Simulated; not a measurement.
# Gd (P6_3/mmc, 2 atoms in the cell): cost and accuracy of phonon frequencies, part 2 of 2

Wanted: the same phonon run on Gd (P6_3/mmc, 2 atoms in the cell) at several levels of theory.

DFT PBE, scalar-relativistic, plane waves, norm-conserving pseudopotentials, 4f in core (the session's first sound run).

So far. Step 3 (Tight relaxation): The forces vanish by symmetry and the pressure is 0.000 GPa, within the tolerances set. The cell now holds 32.67 Å³/atom. Step 4 (Phonons at this level, level PBE, NC, 4f in core): Acoustic zeros apart, the lowest mode solved is real, 59.4 cm⁻¹. The relaxed cell has a = 3.634, c = 5.714 Å (conventional setting).

## Step 5: Relaxation at the next level

A dispersion correction is added, which pulls weakly bound parts together and so changes the cell and the soft modes. The cell is relaxed at this level first, starting from the base cell; the level goes from PBE, NC, 4f in core to PBE+D3(BJ), NC, 4f in core.

This step: DFT PBE+D3(BJ), scalar-relativistic, plane waves, norm-conserving pseudopotentials, 4f in core.

The input, input.yaml:

```yaml
crystal:
  lattice:
    - [3.6337403537, 0.0, 0.0]
    - [-1.8168701768, 3.146911457, 0.0]
    - [0.0, 0.0, 5.714212718]
  atoms:
    - { symbol: Gd, position: [0.3333333333, 0.6666666667, 0.25] }
    - { symbol: Gd, position: [0.6666666667, 0.3333333333, 0.75] }
kpoints:
  mp_grid: { grid: [15, 15, 8] }
hamiltonian:
  xc: pbe
  dispersion: d3bj
  pseudopotentials:
    kind: nc
    paw: { Gd: "pseudopotentials/pbe/nc/lanthanide_3plus/Gd.nc.paw" }
scf:
  occupations: { method: methfessel_paxton, width: 0.2 }
output:
  forces: true
  stress: true
  eigenvalues: true
relax:
  adjacent_minimum: "off"
  f_tol: 0.001
  max_steps: 60
  cell: { stress_tol: 0.01 }
```

The run is started by

```sh
$ dft run input.yaml --threads 8 --pin off --max-ram 16384MiB --backend cpu --events-out ev --progress --plain --runs-dir out
```

Numbers of over 12 decimals in the logs are rounded to 6 here.

What it wrote:

```text
[...]
Crystal: 2 atoms, lattice volume = 65.342 Å³
Basis set: ecut = 707.496042 eV, 2779 PW (Γ), exchange–correlation on 64×64×100 points (8 copies of the dense FFT grid, shifted against one another)
Bands: 15, of which v1, the nominal top of the filled ones, is band 11 counted from 1 (10 counted from 0)
Symmetry: 24 space group operations
[...]
k-points: 135 of 1800
[...]
k-point 134: bands = [... 7 lower, -10.3068, 10.5374, 10.5374, 10.7886, 10.7886, 11.9285, 11.9285, 14.0859]
--- Relaxed structure (5 steps of the walk, 5 accepted, 1 SCFs on fresh bases) ---
[...]
cell:  # Å, volume = 61.4066 Å³
    - [3.549818, -2.820074715257826e-11, 0.0]
    - [-1.774909, 3.074232, 0.0]
    - [0.0, 0.0, 5.626938]
  atoms:
    - { symbol: Gd, position: [0.333333, 0.666667, 0.25] }
    - { symbol: Gd, position: [0.666667, 0.333333, 0.750000] }
[key lines of the parts left out:]
SCF converged after 4 iterations
Free energy (F): -2265.106565 eV
Fermi energy:    11.175005 eV
P = ⅓ Tr σ = 0.0017 GPa (0.017 kbar)
```

Run time: 10 s. Hardware: 8 threads of Arm Neoverse V2, shared host; peak memory 0.55 GiB; 76 s of CPU time.

The steps of the relaxation:

```
step  energy less that of the first step (eV)  largest force component (eV/Å)  pressure (GPa)  volume (Å³)
   1                                   0.0000                          0.0000           -2.26        65.34
   2                                  -0.0285                          0.0000           -0.13        61.65
   3                                  -0.0290                          0.0000            0.01        61.42
   4                                  -0.0290                          0.0000            0.01        61.40
   5                                  -0.0290                          0.0000            0.00        61.41
  6*                                  -0.0290                          0.0000            0.00        61.41
```

Relaxation steps marked * repeat the geometry before them on a plane-wave basis chosen anew for their cell, so energy and pressure can jump there.

The run keeps the 24 symmetry operations that it works with, so distortions that break them were not tested.

| conventional cell, symmetrised | before | after | change |
| --- | --- | --- | --- |
| a (Å) | 3.634 | 3.550 | -2.3 % |
| b (Å) | 3.634 | 3.550 | -2.3 % |
| c (Å) | 5.714 | 5.627 | -1.5 % |
| volume (Å³/atom) | 32.67 | 30.70 | -6.0 % |

Final coordinates:

```
Gd
1.0
     3.54982    0.00000    0.00000
    -1.77491    3.07423    0.00000
     0.00000    0.00000    5.62694
Gd
2
Direct
  0.33333 0.66667 0.25000
  0.66667 0.33333 0.75000
```

Numbers from this step:

```
pressure        : 0.001705 GPa
volume per atom : 30.70 Å³
```

The volume is 30.70 Å³/atom, -6.0 % against the base level.

The cell shrank by 6.0 % in volume.

## Step 6: Phonons at this level, level PBE+D3(BJ), NC, 4f in core, dispersion d3bj

Phonons at this level's own cell.

input.yaml, the sections that differ from step 5:

```yaml
crystal:
  lattice:
    - [3.5498178372, 0.0, 0.0]
    - [-1.7749089186, 3.0742324258, 0.0]
    - [0.0, 0.0, 5.626938103]
  atoms:
    - { symbol: Gd, position: [0.3333333333, 0.6666666667, 0.25] }
    - { symbol: Gd, position: [0.6666666667, 0.3333333333, 0.75] }
output:
  eigenvalues: true
phonons:
  method: dfpt
# kpoints, hamiltonian, scf: as in step 5
# relax: removed
```

What it wrote:

```text
[...]
Crystal: 2 atoms, lattice volume = 61.407 Å³
Basis set: ecut = 707.496042 eV, 2647 PW (Γ), exchange–correlation on 64×64×100 points (8 copies of the dense FFT grid, shifted against one another)
Bands: 15, of which v1, the nominal top of the filled ones, is band 11 counted from 1 (10 counted from 0)
Symmetry: 24 space group operations
k-points: 320 of 1800 (irreducible under 4 space group operations, time reversal used)
[...]
ASR residual: 8.599e-5 → 0.000e0 eV/Å²; symmetrization residual: 1.132e-14 eV/Å²
  pairwise dispersion correction: d3bj (s6 = 1.0, s8 = 0.7875, a1 = 0.4289, a2_bohr = 4.4407), with the weights of each atom's references fixed at the reference crystal's, and the forces and stress that the weights' published response gives there kept as a pressure on the atom's counted neighbours (hamiltonian.dispersion)
  ASR residual per site (eV/Å²): 8.60e-5 8.60e-5
  Γ frequencies (cm⁻¹): 0.00 0.00 0.00 57.00 57.00 101.16
[...]
[key lines of the parts left out:]
SCF converged after 9 iterations
Free energy (F): -2265.106565 eV
Fermi energy:    11.175005 eV
```

Run time: 16 s. Hardware: 8 threads; peak memory 2 GiB; 2 min of CPU time.

This step gave:

```
sum-rule residual before enforcement                    : 8.60e-5 eV/Å²
highest optical mode at the zone centre (no LO-TO term) : 101.2 cm⁻¹
lowest optical zone-centre mode                         : 57 cm⁻¹
```

The highest optical mode at the zone centre (no LO-TO term) is 101.2 cm⁻¹, +5.4 cm⁻¹ against the base run, at a volume -6.0 % from the base. Acoustic zeros apart, the lowest mode solved is real, 57.0 cm⁻¹.

## Step 7: Results

- highest optical mode at the zone centre (no LO-TO term), PBE, NC, 4f in core: 95.8 cm⁻¹
- highest optical mode at the zone centre (no LO-TO term), PBE+D3(BJ), NC, 4f in core: 101 cm⁻¹

In words: Across the rungs the highest optical mode at the zone centre (no LO-TO term) spans 96 cm⁻¹ (PBE, NC, 4f in core) to 101 cm⁻¹ (PBE+D3(BJ), NC, 4f in core), a spread of 5.6 % of the base value, while the cell spans 30.70 (PBE+D3(BJ), NC, 4f in core) to 32.67 Å³/atom (PBE, NC, 4f in core). The phonon runs cost from 2 min (PBE, NC, 4f in core) to 2 min (PBE+D3(BJ), NC, 4f in core) of CPU time. The lowest optical mode at Γ spans 57 cm⁻¹ (PBE+D3(BJ), NC, 4f in core) to 59 cm⁻¹ (PBE, NC, 4f in core). With no gap, or one that is small against the smearing, the frequencies hang on the k mesh and the smearing, most of all near Kohn anomalies. The 4f electrons are frozen in the core as for a trivalent ion. Spin-orbit coupling is left out, which can matter for the heavy elements here. In the phonons the program treats the change of the C6 weights of the dispersion term with coordination only in part. These are harmonic frequencies at zero temperature: anharmonic shifts, linewidths and thermal expansion are left out.

[Logs are printed without paths, hosts, clocks, repeated set-up lines and the standing remarks that a program may print on its own settings, such as how far it seeks lower states.]

[Hosts, paths, dates, database ids (printed as entryN), source tags and the programs' standing remarks are cut or masked in the printed files.]
